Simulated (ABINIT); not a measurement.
## Au (Gold): heat capacity C_V against temperature, fitted and tested on a withheld row

The database entry behind the starting cell differs from later determinations by our own check (0.1 to 0.3 % short, probably kX units), so it need not match the best structure at ambient conditions.

System: Au (Gold), 1 Au in the cell, space group Fm-3m. Cell as run: a = 2.860, b = 2.860, c = 2.860 Å, angles 60.0, 60.0, 60.0°, 1 atoms. From the study “Au (Gold): phonons and their coupling to the electrons”.

Method: DFT LDA, scalar-relativistic, plane waves, PseudoDojo norm-conserving pseudopotentials (ABINIT 10.8.3). Settings shared by all rows: cutoff 32 Ha, 12×12×12 k-mesh, nonlocal form Legendre, Gaussian occupations, smearing width 0.01 Ha, 4×4×4 q-mesh, DOS mesh 19×19×19. These meshes don't fix the electron-phonon coupling of Au (Gold): λ on the q mesh runs from 0.16 to 0.19 with the way of summing, weak coupling throughout. The base run prints -1.7 GPa, mostly the error of a finite basis; the relaxation, with a smoothed and higher cutoff, had brought the cell to rest. An error of this size shows a cutoff that is short for these files. These are harmonic frequencies at zero temperature: anharmonic shifts and linewidths and thermal expansion are left out. Spin-orbit coupling is left out, which can matter for the heavy elements here.

Harmonic thermodynamic functions per atom, summed over the density of states scaled to three modes an atom; melting is ignored.

Results; the value marked ? is withheld:

```
temperature (K)  heat capacity C_V (J/mol-atom/K)
              0                              0.00
             50                             14.45
            100                             21.27
            200                                 ?
            300                             24.48
            400                             24.68
            500                             24.78
            600                             24.83
            700                             24.86
            800                             24.88
            900                             24.89
           1000                             24.90
```

Q: Choose a law, fit it, and give the withheld heat capacity C_V (temperature = 200 K).

**Law.** At high temperature the harmonic heat capacity approaches 3R as C_V = 3R (1 − Θ²/20T² + b/T⁴), a parabola in 1/T², with Θ the second-moment Debye temperature. Only rows above 0.85 × 3R are used. In symbols, C_V = c0 + c1 w + c2 w², w = 10⁴/T², with heat capacity C_V in J/mol-atom/K.

**Fit.** Least squares on 9 rows gives c0 = 24.9451, c1 = -4.244 and c2 = 0.56881.

```
temperature (K)         w  computed     fit  computed − fit
            100         1     21.27  21.270           0.000
            300   0.11111     24.48  24.481          -0.001
            400    0.0625     24.68  24.682          -0.002
            500      0.04     24.78  24.776           0.004
            600  0.027778     24.83  24.828           0.002
            700  0.020408     24.86  24.859           0.001
            800  0.015625     24.88  24.879           0.001
            900  0.012346     24.89  24.893          -0.003
           1000      0.01     24.90  24.903          -0.003
```

The intercept, 24.95, stands against 3R = 24.94 J/(mol K). From the linear term, Θ = √(−20 × 10⁴ c1 / c0) = 184 K.

**Prediction.** At temperature = 200 K, w = 0.25, so the law predicts 23.920 J/mol-atom/K. The computed value is 23.92 J/mol-atom/K, within one unit of its last digit of the prediction. The row lies between fitted rows, so this is an interpolation. The miss is of the size of the rounding of the printed values.

Wall times in the study that this comes from, which may hold more runs than are used here (ABINIT, LDA, Au, 1 atom, k-mesh 12×12×12, cutoff 32 Ha), on shared hosts:

| run | q-mesh | hardware | wall time |
| --- | --- | --- | --- |
| single point | – | 8 MPI ranks of AMD EPYC 9B14 (Zen 4) | 5.7 s |
| phonons by linear response | 4×4×4 | 8 MPI ranks of AMD EPYC 9B14 (Zen 4) | 17 min |
| phonon density of states | 4×4×4 | 1 thread of AMD EPYC 9B14 (Zen 4) | 0.73 s |

Each time is that of one step. Some steps read the files of earlier runs, which need not all be listed here.

[Host names and launcher messages were left out of these logs when they were recorded.]

[Logs are printed without paths, hosts, clocks, repeated set-up lines and the standing remarks that a program may print on its own settings, such as how far it seeks lower states.]

[Hosts, paths, dates, database ids (printed as entryN), source tags and the programs' standing remarks are cut or masked in the printed files.]
